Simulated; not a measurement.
# Magnetic state of Mn3ZnN from several starts

A self-consistent run ends on one state, which hangs on the start. Several orders of Mn3ZnN are therefore started and their energies compared.

Program: an electronic-structure code. Level of theory: PBEsol; plane-wave spin-polarised DFT, collinear, default PAW files, self-consistent single point. Results are calculated unless marked as measured.

Report form: the programs' logs are mostly left out.

### Step 1. Starting point

It takes space group Pm-3m (No. 221, cubic). Conventional cell: a = 3.902 Å, b = 3.902 Å, c = 3.902 Å, α = 90.00°, β = 90.00°, γ = 90.00°. Nearest to Mn lie 2 N at 1.95 Å. Nearest to Zn lie 12 Mn at 2.76 Å. Nearest to N lie 6 Mn at 1.95 Å. Farther neighbours and most contacts between anions are not listed.

Coordinates:

```cif
data_structure
_symmetry_space_group_name_H-M 'P 1'
_symmetry_Int_Tables_number 1
_cell_length_a 3.9020
_cell_length_b 3.9020
_cell_length_c 3.9020
_cell_angle_alpha 90.000
_cell_angle_beta 90.000
_cell_angle_gamma 90.000
_cell_volume 59.41
loop_
_atom_site_label
_atom_site_type_symbol
_atom_site_fract_x
_atom_site_fract_y
_atom_site_fract_z
_atom_site_occupancy
Mn1 Mn 0.00000 0.50000 0.50000 1
Mn2 Mn 0.50000 0.00000 0.50000 1
Mn3 Mn 0.50000 0.50000 0.00000 1
Zn4 Zn 0.00000 0.00000 0.00000 1
N5 N 0.50000 0.50000 0.50000 1
```

### Step 2. Order 1, typed as ferro +++

The density is converged from the given moments; the state reached depends on that start.

All moments start parallel, the simplest order.

input.yaml reads:

```yaml
crystal:
  lattice:
    - [3.902, 0.0, 0.0]
    - [0.0, 3.902, 0.0]
    - [0.0, 0.0, 3.902]
  atoms:
    - { symbol: Mn, position: [0.0, 0.5, 0.5], spin: 3.5 }
    - { symbol: Mn, position: [0.5, 0.0, 0.5], spin: 3.5 }
    - { symbol: Mn, position: [0.5, 0.5, 0.0], spin: 3.5 }
    - { symbol: Zn, position: [0.0, 0.0, 0.0] }
    - { symbol: "N", position: [0.5, 0.5, 0.5] }
magnetization:
  spin_polarized: true
kpoints:
  mp_grid: { grid: [10, 10, 10] }
hamiltonian:
  xc: pbesol
scf:
  occupations: { method: fermi_dirac, width: 0.05 }
  lower_state_search: "off"
checkpoint:
  write: ground.run
  compress: false
  write_wavefunctions: false
  write_every: 100000
output:
  write_density: true
  write_potential: true
  elf: true
  volumetric_format: npy
```

Started as:

```console
$ dft run input.yaml --threads 8 --pin off --max-ram 15360MiB --backend cpu --events-out ev --progress --plain --runs-dir out
```

Wall time 4.2 s (8 threads of Arm Neoverse V1, shared host); peak memory 0.58 GiB; 29 s of CPU time.

Site moment by atom:

```tsv
atom	site moment (μB)
Mn1	2.03
Mn2	2.03
Mn3	2.03
Zn4	-0.09
N5	-0.12
```

The run ends ferromagnetic, with moments up to 2.03 μB.

Spin density in the ac plane at fractional y = 0.500, with atoms of Mn and N within 0.2 Å of it.

Ten even steps from '_' (-0.1 e/Å³) to '@' (4.3 e/Å³), each cell a mean:
```
__________::++**==..________
__________....::..__________
____________________________
____________________________
....______________________..
**--..__________________..==
@@++..__________________::**
##==..__________________..++
--..____________________..::
____________________________
____________________________
____________......__________
__________..==++--..________
__________--##@@**..________
```
Columns run along a (3.9 Å), rows up along c (3.9 Å). Atoms in or near the plane, at fractional coordinates: Mn at (0.00, 0.50), Mn at (0.50, 0.00), N at (0.50, 0.50).

Valence density in the ac plane at fractional y = 0.500, with atoms of Mn and N within 0.2 Å of it. It is the smooth field of the valence electrons, not physical close to the nuclei.

Ten even steps from '0' (0 e/Å³) to '9' (25 e/Å³), each cell a mean:
```
00000257410000
00000012100000
00000000000000
00000000000000
11000000000001
63100011000014
96100011100027
74100011100015
21000000000002
00000000000000
00000000000000
00000011100000
00000146310000
00000279610000
```
Columns run along a (3.9 Å), rows up along c (3.9 Å). Atoms in or near the plane, at fractional coordinates: Mn at (0.00, 0.50), Mn at (0.50, 0.00), N at (0.50, 0.50).

ELF in the ac plane at fractional y = 0.500, with atoms of Mn and N within 0.2 Å of it. It is the smooth field of the valence electrons, not physical close to the nuclei.

Values, 14 rows by 14 columns, each cell a mean:
```
0.33 0.33 0.26 0.18 0.26 0.55 0.76 0.83 0.73 0.45 0.21 0.19 0.29 0.33
0.28 0.30 0.28 0.20 0.19 0.35 0.52 0.58 0.49 0.29 0.17 0.23 0.30 0.29
0.18 0.20 0.24 0.23 0.17 0.17 0.21 0.23 0.20 0.16 0.19 0.24 0.23 0.19
0.22 0.20 0.17 0.20 0.28 0.36 0.42 0.44 0.41 0.34 0.26 0.19 0.17 0.21
0.50 0.42 0.22 0.18 0.43 0.69 0.75 0.75 0.75 0.63 0.34 0.16 0.29 0.45
0.79 0.69 0.37 0.20 0.54 0.77 0.60 0.46 0.66 0.75 0.41 0.20 0.49 0.73
0.89 0.79 0.45 0.22 0.58 0.73 0.34 0.10 0.46 0.75 0.44 0.23 0.58 0.83
0.83 0.73 0.40 0.20 0.55 0.76 0.53 0.34 0.60 0.75 0.42 0.21 0.52 0.76
0.61 0.52 0.27 0.18 0.47 0.75 0.76 0.73 0.77 0.69 0.36 0.17 0.35 0.55
0.29 0.24 0.17 0.19 0.33 0.47 0.55 0.58 0.54 0.43 0.28 0.17 0.19 0.26
0.17 0.18 0.21 0.23 0.19 0.18 0.20 0.22 0.20 0.18 0.20 0.23 0.20 0.18
0.25 0.27 0.28 0.21 0.17 0.27 0.40 0.45 0.37 0.22 0.17 0.24 0.28 0.26
0.33 0.32 0.27 0.18 0.24 0.52 0.73 0.79 0.69 0.42 0.20 0.20 0.30 0.33
0.35 0.33 0.25 0.17 0.29 0.61 0.83 0.89 0.79 0.50 0.22 0.18 0.28 0.33
```
Columns run along a (3.9 Å), rows up along c (3.9 Å). Atoms in or near the plane, at fractional coordinates: Mn at (0.00, 0.50), Mn at (0.50, 0.00), N at (0.50, 0.50).

### Step 3. Run 2 (antiferro q=(0,0,1/2) +−+−+−)

Wavevectors q are in fractions of the reciprocal vectors of the first cell as typed.

Now an order with opposed moments, at the same cutoff and smearing.

The cell is doubled to 10 atoms to hold this order.

input.yaml, the sections that differ from step 2:

```yaml
crystal:
  lattice:
    - [3.902, 0.0, 0.0]
    - [0.0, 3.902, 0.0]
    - [0.0, 0.0, 7.804]
  atoms:
    - { symbol: Mn, position: [0.0, 0.5, 0.25], spin: 3.5 }
    - { symbol: Mn, position: [0.0, 0.5, 0.75], spin: -3.5 }
    - { symbol: Mn, position: [0.5, 0.0, 0.25], spin: 3.5 }
    - { symbol: Mn, position: [0.5, 0.0, 0.75], spin: -3.5 }
    - { symbol: Mn, position: [0.5, 0.5, 0.0], spin: 3.5 }
    - { symbol: Mn, position: [0.5, 0.5, 0.5], spin: -3.5 }
    - { symbol: Zn, position: [0.0, 0.0, 0.0] }
    - { symbol: Zn, position: [0.0, 0.0, 0.5] }
    - { symbol: "N", position: [0.5, 0.5, 0.25] }
    - { symbol: "N", position: [0.5, 0.5, 0.75] }
kpoints:
  mp_grid: { grid: [10, 10, 5] }
# magnetization, hamiltonian, scf, checkpoint: as in step 2
# output: removed
```

Run time: 20 s. Hardware: 8 threads; peak memory 1.2 GiB; 2.6 min of CPU time.

Site moment by atom:

```tsv
atom	site moment (μB)
Mn1	2.33
Mn2	-2.33
Mn3	2.33
Mn4	-2.33
Mn5	1.98
Mn6	-1.98
Zn7	-0.03
Zn8	0.03
N9	-0.06
N10	0.06
```

The run ends antiferromagnetic, with moments up to 2.33 μB, 18.8 meV an atom below the first run in free energy.

### Step 4. Run 3 (antiferro q=(0,1/2,1/2) +−+−+−)

This order needs a doubled cell of 10 atoms.

This run holds the same structure in another cell (b 3.902 → 7.804 Å, c 7.804 → 5.518 Å, α 90.0 → 45.0°).

input.yaml, the sections that differ from step 3:

```yaml
crystal:
  lattice:
    - [3.902, 0.0, 0.0]
    - [0.0, 7.804, 0.0]
    - [0.0, 3.902, 3.902]
  atoms:
    - { symbol: Mn, position: [0.0, 0.0, 0.5], spin: 3.5 }
    - { symbol: Mn, position: [0.0, 0.5, 0.5], spin: -3.5 }
    - { symbol: Mn, position: [0.5, 0.75, 0.5], spin: 3.5 }
    - { symbol: Mn, position: [0.5, 0.25, 0.5], spin: -3.5 }
    - { symbol: Mn, position: [0.5, 0.25, 0.0], spin: 3.5 }
    - { symbol: Mn, position: [0.5, 0.75, 0.0], spin: -3.5 }
    - { symbol: Zn, position: [0.0, 0.0, 0.0] }
    - { symbol: Zn, position: [0.0, 0.5, 0.0] }
    - { symbol: "N", position: [0.5, 0.0, 0.5] }
    - { symbol: "N", position: [0.5, 0.5, 0.5] }
kpoints:
  mp_grid: { grid: [10, 5, 10] }
# magnetization, hamiltonian, scf, checkpoint: as in step 3
```

It took 26 s on 8 threads; peak memory 1.6 GiB.

Site moment by atom:

```tsv
atom	site moment (μB)
Mn1	2.40
Mn2	-2.40
Mn3	1.94
Mn4	-1.94
Mn5	1.94
Mn6	-1.94
Zn7	0.00
Zn8	0.00
N9	-0.02
N10	0.02
```

The run ends antiferromagnetic, with moments up to 2.40 μB, 35.5 meV an atom below the first run in free energy.

### Step 5. Start 4: antiferro q=(0,0,1/2) +−−++−

The cell is doubled to 10 atoms to hold this order.

input.yaml, the sections that differ from step 4:

```yaml
crystal:
  lattice:
    - [3.902, 0.0, 0.0]
    - [0.0, 3.902, 0.0]
    - [0.0, 0.0, 7.804]
  atoms:
    - { symbol: Mn, position: [0.0, 0.5, 0.25], spin: 3.5 }
    - { symbol: Mn, position: [0.0, 0.5, 0.75], spin: -3.5 }
    - { symbol: Mn, position: [0.5, 0.0, 0.25], spin: -3.5 }
    - { symbol: Mn, position: [0.5, 0.0, 0.75], spin: 3.5 }
    - { symbol: Mn, position: [0.5, 0.5, 0.0], spin: 3.5 }
    - { symbol: Mn, position: [0.5, 0.5, 0.5], spin: -3.5 }
    - { symbol: Zn, position: [0.0, 0.0, 0.0] }
    - { symbol: Zn, position: [0.0, 0.0, 0.5] }
    - { symbol: "N", position: [0.5, 0.5, 0.25] }
    - { symbol: "N", position: [0.5, 0.5, 0.75] }
kpoints:
  mp_grid: { grid: [10, 10, 5] }
# magnetization, hamiltonian, scf, checkpoint: as in step 4
```

It took 17 s on 8 threads; peak memory 1.2 GiB; 2.1 min of CPU time.

The run ends antiferromagnetic, with moments up to 2.37 μB, 47.2 meV an atom below the first run in free energy.

### Step 6. Start 5: antiferro q=(1/2,1/2,1/2) +−+−+−

The cell is doubled to 10 atoms to hold this order.

This run holds the same structure in another cell (a 3.902 → 7.804 Å, b 3.902 → 5.518 Å, c 7.804 → 5.518 Å, α 90.0 → 60.0°, β 90.0 → 45.0°, γ 90.0 → 45.0°).

input.yaml, the sections that differ from step 5:

```yaml
crystal:
  lattice:
    - [7.804, 0.0, 0.0]
    - [3.902, 3.902, 0.0]
    - [3.902, 0.0, 3.902]
  atoms:
    - { symbol: Mn, position: [0.5, 0.5, 0.5], spin: 3.5 }
    - { symbol: Mn, position: [0.0, 0.5, 0.5], spin: -3.5 }
    - { symbol: Mn, position: [0.0, 0.0, 0.5], spin: 3.5 }
    - { symbol: Mn, position: [0.5, 0.0, 0.5], spin: -3.5 }
    - { symbol: Mn, position: [0.0, 0.5, 0.0], spin: 3.5 }
    - { symbol: Mn, position: [0.5, 0.5, 0.0], spin: -3.5 }
    - { symbol: Zn, position: [0.0, 0.0, 0.0] }
    - { symbol: Zn, position: [0.5, 0.0, 0.0] }
    - { symbol: "N", position: [0.75, 0.5, 0.5] }
    - { symbol: "N", position: [0.25, 0.5, 0.5] }
kpoints:
  mp_grid: { grid: [5, 10, 10] }
# magnetization, hamiltonian, scf, checkpoint: as in step 5
```

Run time: 7.8 s. Hardware: 8 threads; peak memory 1.3 GiB.

The run ends antiferromagnetic, with moments up to 1.99 μB, 16.8 meV an atom below the first run in free energy.

### Step 7. Run 6 (ferri ++−)

input.yaml, the sections that differ from step 6:

```yaml
crystal:
  lattice:
    - [3.902, 0.0, 0.0]
    - [0.0, 3.902, 0.0]
    - [0.0, 0.0, 3.902]
  atoms:
    - { symbol: Mn, position: [0.0, 0.5, 0.5], spin: 3.5 }
    - { symbol: Mn, position: [0.5, 0.0, 0.5], spin: 3.5 }
    - { symbol: Mn, position: [0.5, 0.5, 0.0], spin: -3.5 }
    - { symbol: Zn, position: [0.0, 0.0, 0.0] }
    - { symbol: "N", position: [0.5, 0.5, 0.5] }
kpoints:
  mp_grid: { grid: [10, 10, 10] }
# magnetization, hamiltonian, scf, checkpoint: as in step 6
```

It took 9.7 s on 8 threads; peak memory 0.77 GiB; 67 s of CPU time.

The run ends ferrimagnetic, with moments up to 2.48 μB, 25.4 meV an atom below the first run in free energy.

### Step 8. Energies of the orders

Lowest of the starts tried; no proof of the ground state. Ranking, by row:

```tsv
typed order	final state	order kept	energy over the lowest (meV an atom)	energy (meV a magnetic atom)	largest moment (μB)	net moment (μB a cell)	atoms
antiferro q=(0,0,1/2) +--++-	antiferromagnetic	yes	0	0	2.373	0	10
antiferro q=(0,1/2,1/2) +-+-+-	antiferromagnetic	yes	11.75	19.58	2.405	0	10
ferri ++-	ferrimagnetic	yes	21.78	36.3	2.477	0.903	5
antiferro q=(0,0,1/2) +-+-+-	antiferromagnetic	yes	28.4	47.33	2.333	0	10
antiferro q=(1/2,1/2,1/2) +-+-+-	antiferromagnetic	yes	30.48	50.79	1.988	0	10
ferro +++	ferromagnetic	yes	47.23	78.71	2.034	6.759	5
```

### Step 9. Check by the couplings

Couplings from a run on the lowest state (constrained moments), the nearest shells, then any above a tenth of the largest J:

```tsv
pair	distance (Å)	mean J (meV)	range within the shell (meV)
Mn–Mn	2.76	1.94	7.6
Mn–Mn	3.90	-3.11	31
Mn–Mn	4.78	-1.76	5.8
Mn–Mn	5.52	2.00	4.2
Mn–Mn	6.17	0.0243	4.6
```

With E = −Σ J e·e over ordered pairs, summed pair by pair out to 6.76 Å, the orders cost (meV a magnetic atom):

```tsv
typed order	self-consistent	from the couplings
antiferro q=(0,0,1/2) +--++-	0.0	0.0
antiferro q=(0,1/2,1/2) +-+-+-	19.6	-30.3
ferri ++-	36.3	-24.1
antiferro q=(0,0,1/2) +-+-+-	47.3	-47.4
antiferro q=(1/2,1/2,1/2) +-+-+-	50.8	-45.2
ferro +++	78.7	8.2
```

### Step 10. Outcome

- lowest state found: antiferromagnetic (typed antiferro q=(0,0,1/2) +−−++−)
- largest site moment in that state: 2.37 μB
- net moment a cell in that state: 0 μB
- next state: antiferromagnetic, 19.6 meV a magnetic atom higher

**Reading.** Of the runs that finished, the antiferromagnetic state from the start «antiferro q=(0,0,1/2) +−−++−» lies lowest, with moments up to 2.37 μB, 20 meV a magnetic atom below the next, another antiferromagnetic state. A coupling run on the lowest state with moments reads a negative rotation (-443 meV a cell at q = (0.00, 0.00, 0.00) of its cell, a point of a coarse mesh), so another order, collinear or not, may lie lower; for orders in the ranking the self-consistent energies outweigh this reading. The couplings rank the orders otherwise than the self-consistent runs; why was not tested.

To bear in mind: Only free energies at a smearing of 0.05 eV are compared; with states at the Fermi level the differences shift at zero width. Only 6 distinct end states were reached, which is no proof of the ground state: further patterns and wavevectors are not in the ranking. The cell is a database entry; whether it is the phase that this substance takes at low temperature was not checked, so the results belong to this structure alone. The program's own search for lower states was off in the run that this rests on.

[Logs and program files are shortened in this print: banners, set-up blocks, solver, clock and traceback lines can be left out without a mark of their own.]

[Logs are printed without paths, hosts, clocks, repeated set-up lines and the standing remarks that a program may print on its own settings, such as how far it seeks lower states.]

[Hosts, paths, dates, database ids (printed as entryN), source tags and the programs' standing remarks are cut or masked in the printed files.]

[Where a cell is said to come from a database of computed structures, the database is the Materials Project.]
